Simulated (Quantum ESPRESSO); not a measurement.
# BaF2 (Frankdicksonite): zone-centre phonons, part 3 of 4

Which modes does BaF2 (Frankdicksonite) have at the zone centre?

Quantum ESPRESSO 7.5; DFT LDA, scalar-relativistic, plane waves, PseudoDojo norm-conserving pseudopotentials.

So far. Step 6 (Zone-centre analysis): The rule moves no optical mode by more than 0.1 cm⁻¹. Step 7 (The LO-TO splitting (1 0 0)): The field moves one mode, from 202 to 352 cm⁻¹; the others stay.

### Step 9. Linear response at Γ, volume × 0.94

It starts from a fresh copy of the ground state of step 8.

File ph.in:

```
phonons
&INPUTPH
  prefix = 'x'
  outdir = './tmp'
  fildyn = 's.dyn'
  tr2_ph = 1.0d-18
  epsil  = .true.
/
0.000000000000 0.000000000000 0.000000000000
```

On the command line:

```sh
> OMP_NUM_THREADS=1 mpirun -n 4 ph.x -nk 4 -in ph.in > ph.out
```

The program printed:

```text
[banners, grids, parts of the stress and lines that vanish by symmetry left out]
[banner, memory and clock lines left out]
Program PHONON v.7.5

     ./tmp/x.save/

     IMPORTANT: XC functional enforced from input :
     Exchange-correlation= PW
                           (   1   4   0   0   0   0   0)
     Any further DFT definition will be discarded
     Please, verify this is what you really want

     G-vector sticks info

     Reading collected, re-writing distributed wavefunctions in ./tmp/

     Number and degeneracy of irreps per q-point
       N         xq(1)         xq(2)         xq(3)   N irreps
       1   0.000000000   0.000000000   0.000000000       3
        3   3   3

     Calculation of q =    0.0000000   0.0000000   0.0000000

     phonons

     bravais-lattice index     =            0
     lattice parameter (alat)  =       7.9323  a.u.
     unit-cell volume          =     352.9231 (a.u.)^3
     number of atoms/cell      =            3
     number of atomic types    =            2
     kinetic-energy cut-off    =      92.0000  Ry
     charge density cut-off    =     368.0000  Ry
     convergence threshold     =      1.0E-18
     beta                      =       0.7000
     number of iterations used =            4
     Exchange-correlation= PW
                           (   1   4   0   0   0   0   0)

     celldm(1)=    7.93229  celldm(2)=    0.00000  celldm(3)=    0.00000
     celldm(4)=    0.00000  celldm(5)=    0.00000  celldm(6)=    0.00000

     crystal axes: (cart. coord. in units of alat)
               a(1) = ( -0.7071  0.0000  0.7071 )
               a(2) = (  0.0000  0.7071  0.7071 )
               a(3) = ( -0.7071  0.7071  0.0000 )

     reciprocal axes: (cart. coord. in units 2 pi/alat)
               b(1) = ( -0.7071 -0.7071  0.7071 )
               b(2) = (  0.7071  0.7071  0.7071 )
               b(3) = ( -0.7071  0.7071 -0.7071 )

     Atoms inside the unit cell:

     Cartesian axes

     site n.  atom      mass           positions (alat units)
        1  Ba    137.3270   tau(    1) = (    0.00000    0.00000    0.00000  )
        2  F      18.9984   tau(    2) = (   -1.06066    1.06066    1.06066  )
        3  F      18.9984   tau(    3) = (   -0.35355    0.35355    0.35355  )

     Computing dynamical matrix for
                    q = (   0.0000000   0.0000000   0.0000000 )

     49 Sym.Ops. (with q -> -q+G )

     G cutoff =  586.5227  (  42087 G-vectors)     FFT grid: ( 50, 50, 50)
     number of k points=    29
                       cart. coord. in units 2pi/alat
        k(    1) = (   0.0000000   0.0000000   0.0000000), wk =   0.0039062
        k(    2) = (  -0.0883883   0.0883883  -0.0883883), wk =   0.0312500
        k(    3) = (  -0.1767767   0.1767767  -0.1767767), wk =   0.0312500
        [... further k-points left out ...]

     PseudoPot. # 1 for Ba read from file:
     ./pseudo/Ba.upf
     Pseudo is Norm-conserving + core correction, Zval = 10.0
     Using radial grid of 1912 points,  6 beta functions with:
                l(1) =   0
                l(2) =   0
                l(3) =   1
                l(4) =   1
                l(5) =   2
                l(6) =   2

     PseudoPot. # 2 for F  read from file:
     ./pseudo/F.upf
     Pseudo is Norm-conserving + core correction, Zval =  7.0
     Using radial grid of  824 points,  5 beta functions with:
                l(1) =   0
                l(2) =   0
                l(3) =   1
                l(4) =   1
                l(5) =   2

     Mode symmetry, O_h (m-3m)  point group:

     Electric field:
     Dielectric constant
     Born effective charges as d Force / d E

     Atomic displacements:
     There are    3 irreducible representations

     Representation     1      3 modes -  To be done

     Representation     2      3 modes -  To be done

     Representation     3      3 modes -  To be done

     Alpha used in Ewald sum =   2.8000

     Electric Fields Calculation

      iter #   1   av.it.:   6.8
      thresh= 1.000E-02 alpha_mix =  0.700 |ddv_scf|^2 =  5.149E-08

      iter #   2   av.it.:  13.0
      thresh= 2.269E-05 alpha_mix =  0.700 |ddv_scf|^2 =  4.843E-09

      iter #   3   av.it.:  12.8
      thresh= 6.959E-06 alpha_mix =  0.700 |ddv_scf|^2 =  2.300E-11

      iter #   4   av.it.:  13.1
      thresh= 4.796E-07 alpha_mix =  0.700 |ddv_scf|^2 =  7.039E-13

      iter #   5   av.it.:  12.5
      thresh= 8.390E-08 alpha_mix =  0.700 |ddv_scf|^2 =  1.330E-14

      iter #   6   av.it.:  13.1
      thresh= 1.153E-08 alpha_mix =  0.700 |ddv_scf|^2 =  3.282E-17

      iter #   7   av.it.:  13.2
      thresh= 5.729E-10 alpha_mix =  0.700 |ddv_scf|^2 =  1.563E-18

      iter #   8   av.it.:  13.3
      thresh= 1.250E-10 alpha_mix =  0.700 |ddv_scf|^2 =  6.427E-21

     End of electric fields calculation

          Dielectric constant in cartesian axis

          (       2.513850017       0.000000000       0.000000000 )
          (       0.000000000       2.513850017      -0.000000000 )
          (       0.000000000      -0.000000000       2.513850017 )

          Effective charges (d Force / dE) in cartesian axis without acoustic sum rule applied (asr)

           atom    1  Ba    Mean Z*:        2.66273
      Ex  (        2.66273       -0.00000        0.00000 )
      Ey  (        0.00000        2.66273        0.00000 )
      Ez  (       -0.00000        0.00000        2.66273 )
           atom    2  F     Mean Z*:       -1.33155
      Ex  (       -1.33155       -0.00000        0.00000 )
      Ey  (        0.00000       -1.33155       -0.00000 )
      Ez  (        0.00000       -0.00000       -1.33155 )
           atom    3  F     Mean Z*:       -1.33155
      Ex  (       -1.33155        0.00000        0.00000 )
      Ey  (        0.00000       -1.33155       -0.00000 )
      Ez  (        0.00000       -0.00000       -1.33155 )

          Effective charges Sum: Mean:       -0.00037
             -0.00037        0.00000        0.00000
             -0.00000       -0.00037       -0.00000
              0.00000       -0.00000       -0.00037

          Effective charges (d Force / dE) in cartesian axis with asr applied:
           atom    1  Ba    Mean Z*:        2.66286
      E*x (        2.66286       -0.00000       -0.00000 )
      E*y (       -0.00000        2.66286        0.00000 )
      E*z (       -0.00000        0.00000        2.66286 )
           atom    2  F     Mean Z*:       -1.33143
      E*x (       -1.33143       -0.00000       -0.00000 )
      E*y (       -0.00000       -1.33143       -0.00000 )
      E*z (        0.00000       -0.00000       -1.33143 )
           atom    3  F     Mean Z*:       -1.33143
      E*x (       -1.33143        0.00000        0.00000 )
      E*y (        0.00000       -1.33143       -0.00000 )
      E*z (        0.00000       -0.00000       -1.33143 )

     Representation #   1 modes #   1   2   3

     Self-consistent Calculation

      iter #   1   av.it.:   7.5
      thresh= 1.000E-02 alpha_mix =  0.700 |ddv_scf|^2 =  5.556E-07

      iter #   2   av.it.:  13.3
      thresh= 7.454E-05 alpha_mix =  0.700 |ddv_scf|^2 =  8.261E-09

      iter #   3   av.it.:  13.2
      thresh= 9.089E-06 alpha_mix =  0.700 |ddv_scf|^2 =  2.080E-11

      iter #   4   av.it.:  13.1
      thresh= 4.561E-07 alpha_mix =  0.700 |ddv_scf|^2 =  4.486E-13

      iter #   5   av.it.:  13.2
      thresh= 6.698E-08 alpha_mix =  0.700 |ddv_scf|^2 =  4.164E-15

      iter #   6   av.it.:  13.5
      thresh= 6.453E-09 alpha_mix =  0.700 |ddv_scf|^2 =  9.613E-18

[...]
End of self-consistent calculation

     Convergence has been achieved

     Representation #   2 modes #   4   5   6

     Self-consistent Calculation

[...]
End of self-consistent calculation

     Convergence has been achieved

     Representation #   3 modes #   7   8   9

     Self-consistent Calculation

      iter #   1   av.it.:   6.7
      thresh= 1.000E-02 alpha_mix =  0.700 |ddv_scf|^2 =  1.328E-07

      iter #   2   av.it.:  13.1
      thresh= 3.645E-05 alpha_mix =  0.700 |ddv_scf|^2 =  1.106E-08

      iter #   3   av.it.:  13.0
      thresh= 1.051E-05 alpha_mix =  0.700 |ddv_scf|^2 =  1.155E-10

      iter #   4   av.it.:  12.9
      thresh= 1.075E-06 alpha_mix =  0.700 |ddv_scf|^2 =  1.952E-13

      iter #   5   av.it.:  13.1
      thresh= 4.418E-08 alpha_mix =  0.700 |ddv_scf|^2 =  6.356E-16

      iter #   6   av.it.:  13.3
      thresh= 2.521E-09 alpha_mix =  0.700 |ddv_scf|^2 =  9.462E-18

      iter #   7   av.it.:  13.7
      thresh= 3.076E-10 alpha_mix =  0.700 |ddv_scf|^2 =  2.488E-19

     End of self-consistent calculation

     Convergence has been achieved

     Number of q in the star =    1
     List of q in the star:
          1   0.000000000   0.000000000   0.000000000

          Dielectric constant in cartesian axis

          (       2.513850017       0.000000000       0.000000000 )
          (       0.000000000       2.513850017      -0.000000000 )
          (       0.000000000      -0.000000000       2.513850017 )

          Effective charges (d Force / dE) in cartesian axis without acoustic sum rule applied (asr)

           atom    1  Ba    Mean Z*:        2.66273
      Ex  (        2.66273       -0.00000        0.00000 )
      Ey  (        0.00000        2.66273        0.00000 )
      Ez  (       -0.00000        0.00000        2.66273 )
           atom    2  F     Mean Z*:       -1.33155
      Ex  (       -1.33155       -0.00000        0.00000 )
      Ey  (        0.00000       -1.33155       -0.00000 )
      Ez  (        0.00000       -0.00000       -1.33155 )
           atom    3  F     Mean Z*:       -1.33155
      Ex  (       -1.33155        0.00000        0.00000 )
      Ey  (        0.00000       -1.33155       -0.00000 )
      Ez  (        0.00000       -0.00000       -1.33155 )

          Effective charges Sum: Mean:       -0.00037
             -0.00037        0.00000        0.00000
             -0.00000       -0.00037       -0.00000
              0.00000       -0.00000       -0.00037

          Effective charges (d Force / dE) in cartesian axis with asr applied:
           atom    1  Ba    Mean Z*:        2.66286
      E*x (        2.66286       -0.00000       -0.00000 )
      E*y (       -0.00000        2.66286        0.00000 )
      E*z (       -0.00000        0.00000        2.66286 )
           atom    2  F     Mean Z*:       -1.33143
      E*x (       -1.33143       -0.00000       -0.00000 )
      E*y (       -0.00000       -1.33143       -0.00000 )
      E*z (        0.00000       -0.00000       -1.33143 )
           atom    3  F     Mean Z*:       -1.33143
      E*x (       -1.33143        0.00000        0.00000 )
      E*y (        0.00000       -1.33143       -0.00000 )
      E*z (        0.00000       -0.00000       -1.33143 )

     Diagonalizing the dynamical matrix

     q = (    0.000000000   0.000000000   0.000000000 )

 **************************************************************************
     freq (    1) =       0.026244 [THz] =       0.875417 [cm-1]
     freq (    2) =       0.026244 [THz] =       0.875417 [cm-1]
     freq (    3) =       0.026244 [THz] =       0.875417 [cm-1]
     freq (    4) =       7.049928 [THz] =     235.160277 [cm-1]
     freq (    5) =       7.049928 [THz] =     235.160277 [cm-1]
     freq (    6) =       7.049928 [THz] =     235.160277 [cm-1]
     freq (    7) =       8.609297 [THz] =     287.175222 [cm-1]
     freq (    8) =       8.609297 [THz] =     287.175222 [cm-1]
     freq (    9) =       8.609297 [THz] =     287.175222 [cm-1]
 **************************************************************************

     Mode symmetry, O_h (m-3m)  point group:

     freq (   1-   3) =          0.9  [cm-1]   --> T_1u G_15  G_4- I
     freq (   4-   6) =        235.2  [cm-1]   --> T_1u G_15  G_4- I
     freq (   7-   9) =        287.2  [cm-1]   --> T_2g G_25' G_5+ R
```

The job ended after 11 min (4 MPI ranks of Arm Neoverse N1, shared host; 43 min of CPU time).

Read from the output:

```yaml
miss_of_the_charge_sum_rule: 3.70e-4 e
largest_acoustic_frequency_at_the_zone_centre_before_the_sum_rule: 0.88 cm⁻¹
highest_optical_zone_centre_mode_no_lo_to_term: 287.2 cm⁻¹
lowest_optical_zone_centre_mode: 235.2 cm⁻¹
mean_high_frequency_dielectric_constant: 2.514
largest_born_charge_in_size_third_of_the_trace: 2.663 e
```

Born charge (rows field, columns displacement), before the sum rule (e), principal values of the symmetric part by kind of site:

```tsv
atom	atoms with these values	low	middle	high	mean
Ba1	1	2.66	2.66	2.66	2.66
F2	2	-1.33	-1.33	-1.33	-1.33
```

In full for Ba1:

```
2.66 0.00 0.00
0.00 2.66 0.00
0.00 0.00 2.66
```

High-frequency dielectric tensor:

```
2.51 0.00 0.00
0.00 2.51 0.00
0.00 0.00 2.51
```

The highest optical mode without the LO-TO term lies at 287.2 cm⁻¹, and the lowest at 235.2 cm⁻¹.

### Step 10. Self-consistent run for the response, volume × 0.97

File scf.in:

```
&CONTROL
  calculation = 'scf'
  prefix      = 'x'
  outdir      = './tmp'
  pseudo_dir  = './pseudo'
  tprnfor     = .true.
  tstress     = .true.
/
&SYSTEM
  ibrav       = 0
  nat         = 3
  ntyp        = 2
  ecutwfc     = 92.0
  occupations = 'fixed'
  nbnd        = 14
/
&ELECTRONS
  conv_thr         = 1.0d-12
  mixing_beta      = 0.7
  electron_maxstep = 100
/
ATOMIC_SPECIES
 Ba    137.3270  Ba.upf
 F      18.9984  F.upf
CELL_PARAMETERS angstrom
    -2.999386766    0.000000000    2.999386766
     0.000000000    2.999386766    2.999386766
    -2.999386766    2.999386766    0.000000000
ATOMIC_POSITIONS crystal
 Ba     0.000000000   0.000000000   0.000000000
 F      0.750000000   0.750000000   0.750000000
 F      0.250000000   0.250000000   0.250000000
K_POINTS automatic
 8 8 8 0 0 0
```

On the command line:

```sh
> OMP_NUM_THREADS=1 mpirun -n 4 pw.x -nk 4 -in scf.in > scf.out
```

The program printed:

```text
[banners, grids, parts of the stress and lines that vanish by symmetry left out]
[banner, memory and clock lines left out]
Program PWSCF v.7.5

[...]
kinetic-energy cutoff     =      92.0000  Ry
     charge density cutoff     =     368.0000  Ry
     scf convergence threshold =      1.0E-12
[...]
Exchange-correlation= SLA  PW   NOGX NOGC
                           (   1   4   0   0   0   0   0)
[...]
48 Sym. Ops., with inversion, found
[...]
number of k points=    29
[...]
End of self-consistent calculation
[...]
highest occupied, lowest unoccupied level (ev):     3.7961   10.6300
!    total energy              =    -155.16759403 Ry
[...]
convergence has been achieved in  13 iterations
[...]
atom    1 type  1   force =     0.00000000    0.00000000   -0.00000000
     atom    2 type  2   force =    -0.00000000    0.00000000   -0.00000000
     atom    3 type  2   force =     0.00000000    0.00000000    0.00000000
     Total force =     0.000000     Total SCF correction =     0.000000
[...]
total   stress  (Ry/bohr**3)                   (kbar)     P=       23.28
[...]
XML data file, charge density, pseudopotentials, collected wavefunctions
```

The job ended after 27 s (4 MPI ranks).

Numbers from this step:

* volume per atom: 17.99 Å³
* pressure: 2.328 GPa
* gap on the k-mesh: 6.834 eV

### Step 11. Linear response at Γ, volume × 0.97

It starts from a fresh copy of the ground state of step 10.

ph.in is that of step 9.

On the command line:

```sh
> OMP_NUM_THREADS=1 mpirun -n 4 ph.x -nk 4 -in ph.in > ph.out
```

The program printed:

```text
[banners, grids, parts of the stress and lines that vanish by symmetry left out]
[banner, memory and clock lines left out]
Program PHONON v.7.5

[...]
Exchange-correlation= PW
                           (   1   4   0   0   0   0   0)
[...]
kinetic-energy cut-off    =      92.0000  Ry
     charge density cut-off    =     368.0000  Ry
     convergence threshold     =      1.0E-18
[...]
Exchange-correlation= PW
                           (   1   4   0   0   0   0   0)
[...]
q = (   0.0000000   0.0000000   0.0000000 )
     49 Sym.Ops. (with q -> -q+G )
     G cutoff =  598.9365  (  43599 G-vectors)     FFT grid: ( 50, 50, 50)
     number of k points=    29
[...]
Mode symmetry, O_h (m-3m)  point group:
[...]
Dielectric constant
[...]
End of electric fields calculation
          Dielectric constant in cartesian axis
          (       2.480466477      -0.000000000      -0.000000000 )
[...]
Effective charges Sum: Mean:       -0.00035
[...]
Effective charges (d Force / dE) in cartesian axis with asr applied:
           atom    1  Ba    Mean Z*:        2.63910
[...]
atom    2  F     Mean Z*:       -1.31955
[...]
atom    3  F     Mean Z*:       -1.31955
[...]
q = (    0.000000000   0.000000000   0.000000000 )
[...]
freq (    1) =       0.054927 [THz] =       1.832165 [cm-1]
     freq (    2) =       0.054927 [THz] =       1.832165 [cm-1]
     freq (    3) =       0.054927 [THz] =       1.832165 [cm-1]
     freq (    4) =       6.545605 [THz] =     218.337886 [cm-1]
     freq (    5) =       6.545605 [THz] =     218.337886 [cm-1]
     freq (    6) =       6.545605 [THz] =     218.337886 [cm-1]
     freq (    7) =       8.170419 [THz] =     272.535848 [cm-1]
     freq (    8) =       8.170419 [THz] =     272.535848 [cm-1]
     freq (    9) =       8.170419 [THz] =     272.535848 [cm-1]
[...]
Mode symmetry, O_h (m-3m)  point group:
     freq (   1-   3) =          1.8  [cm-1]   --> T_1u G_15  G_4- I
     freq (   4-   6) =        218.3  [cm-1]   --> T_1u G_15  G_4- I
     freq (   7-   9) =        272.5  [cm-1]   --> T_2g G_25' G_5+ R
```

Elapsed: 11 min, on 4 MPI ranks; 44 min of CPU time.

Numbers from this step:

| Item | Value |
| --- | --- |
| miss of the charge sum rule | 3.50e-4 e |
| largest acoustic frequency at the zone centre before the sum rule | 1.83 cm⁻¹ |
| highest optical zone-centre mode (no LO-TO term) | 272.5 cm⁻¹ |
| lowest optical zone-centre mode | 218.3 cm⁻¹ |
| mean high-frequency dielectric constant | 2.481 |
| largest Born charge in size (third of the trace) | 2.639 e |

Born charge (rows field, columns displacement), before the sum rule (e), principal values of the symmetric part by kind of site:

```tsv
atom	atoms with these values	low	middle	high	mean
Ba1	1	2.64	2.64	2.64	2.64
F2	2	-1.32	-1.32	-1.32	-1.32
```

In full for Ba1:

```
2.64 0.00 0.00
0.00 2.64 0.00
0.00 0.00 2.64
```

The highest optical mode without the LO-TO term lies at 272.5 cm⁻¹, -14.6 from the run before, and the lowest at 218.3 cm⁻¹.

### Step 12. Self-consistent run for the response, volume × 1.03

Edit scf.in of step 10 so:

```diff
@@ -25,5 +25,5 @@
 CELL_PARAMETERS angstrom
-    -2.999386766    0.000000000    2.999386766
-     0.000000000    2.999386766    2.999386766
-    -2.999386766    2.999386766    0.000000000
+    -3.059996767    0.000000000    3.059996767
+     0.000000000    3.059996767    3.059996767
+    -3.059996767    3.059996767    0.000000000
 ATOMIC_POSITIONS crystal
```

On the command line:

```sh
> OMP_NUM_THREADS=1 mpirun -n 4 pw.x -nk 4 -in scf.in > scf.out
```

The program printed:

```text
[banners, grids, parts of the stress and lines that vanish by symmetry left out]
[banner, memory and clock lines left out]
Program PWSCF v.7.5

[...]
kinetic-energy cutoff     =      92.0000  Ry
     charge density cutoff     =     368.0000  Ry
     scf convergence threshold =      1.0E-12
[...]
Exchange-correlation= SLA  PW   NOGX NOGC
                           (   1   4   0   0   0   0   0)
[...]
48 Sym. Ops., with inversion, found
[...]
number of k points=    29
[...]
End of self-consistent calculation
[...]
highest occupied, lowest unoccupied level (ev):     3.1669    9.7590
!    total energy              =    -155.16768772 Ry
[...]
convergence has been achieved in  14 iterations
[...]
atom    1 type  1   force =    -0.00000000   -0.00000000   -0.00000000
     atom    2 type  2   force =    -0.00000000    0.00000000   -0.00000000
     atom    3 type  2   force =     0.00000000   -0.00000000    0.00000000
     Total force =     0.000000     Total SCF correction =     0.000000
[...]
total   stress  (Ry/bohr**3)                   (kbar)     P=      -19.70
[...]
XML data file, charge density, pseudopotentials, collected wavefunctions
```

Run time: 30 s. Hardware: 4 MPI ranks.

Read from the output:

| Quantity | Value |
| --- | --- |
| volume per atom | 19.10 Å³ |
| pressure | -1.97 GPa |
| gap on the k-mesh | 6.592 eV |

[end of part 3 of 4]

[Host names and launcher messages were left out of these logs when they were recorded.]

[Logs are printed without paths, hosts, clocks, repeated set-up lines and the standing remarks that a program may print on its own settings, such as how far it seeks lower states.]

[Hosts, paths, dates, database ids (printed as entryN), source tags and the programs' standing remarks are cut or masked in the printed files.]
